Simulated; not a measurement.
# Calculated records

```cif
data_ti
_symmetry_space_group_name_H-M 'P6_3/mmc'
_symmetry_Int_Tables_number 194
_cell_length_a 2.9379
_cell_length_b 2.9379
_cell_length_c 4.6526
_cell_angle_alpha 90.000
_cell_angle_beta 90.000
_cell_angle_gamma 120.000
_cell_volume 34.78
loop_
_atom_site_label
_atom_site_type_symbol
_atom_site_symmetry_multiplicity
_atom_site_Wyckoff_symbol
_atom_site_fract_x
_atom_site_fract_y
_atom_site_fract_z
_atom_site_occupancy
Ti1 Ti 2 c 0.33333 0.66667 0.25000 1
_calc_subject 'Tc of Ti (P6_3/mmc) from its phonons'
_calc_method 'DFT PBE, scalar-relativistic, plane waves, PAW'
_calc_program 'unnamed code'
_calc_settings_of_one_run 'cutoff 420 eV, 12×12×6 k-mesh, Methfessel-Paxton occupations, smearing width 0.2 eV, 18×18×8 scattering mesh, 3×3×2 q-mesh'
_calc_cost '8 runs, 18 min in all on 4 threads of Intel Xeon Platinum 8375C at 2.90GHz (Ice Lake), shared host (the runs of this entry)'
_calc_notes 'The resistivity is not converged: the component that moves most changes by 15 % between the two finest meshes at 300 K. By the run’s own test λ is not converged in the fine mesh: it moves by 15 % between the two finest. The run’s transport test calls it not converged in the mesh; ρ(300 K) moves by 15 % in the component that moves most. μ* is a typed number, phonons are harmonic, and spin fluctuations are left out; at μ* = 0.13 McMillan’s formula turns 1 % in λ into about 4.1 % in Tc.'
_calc_meshes 'q 3×3×2, k 12×12×6, scattering 18×18×8'
_calc_coupling_constant_lambda '0.559'
_calc_log_mean_phonon_energy_omega_log '16.1 meV'
_calc_allen_dynes_tc_at_mu_star_0p1 '3.51 K'
_calc_allen_dynes_tc_at_mu_star_0p13 '2.34 K'
_calc_anisotropic_eliashberg_tc_at_mu_star_0p1 '3.46 K'
_calc_anisotropic_eliashberg_tc_at_mu_star_0p13 '2.34 K'
```

[Logs are printed without paths, hosts, clocks, repeated set-up lines and the standing remarks that a program may print on its own settings, such as how far it seeks lower states.]

[Hosts, paths, dates, database ids (printed as entryN), source tags and the programs' standing remarks are cut or masked in the printed files.]
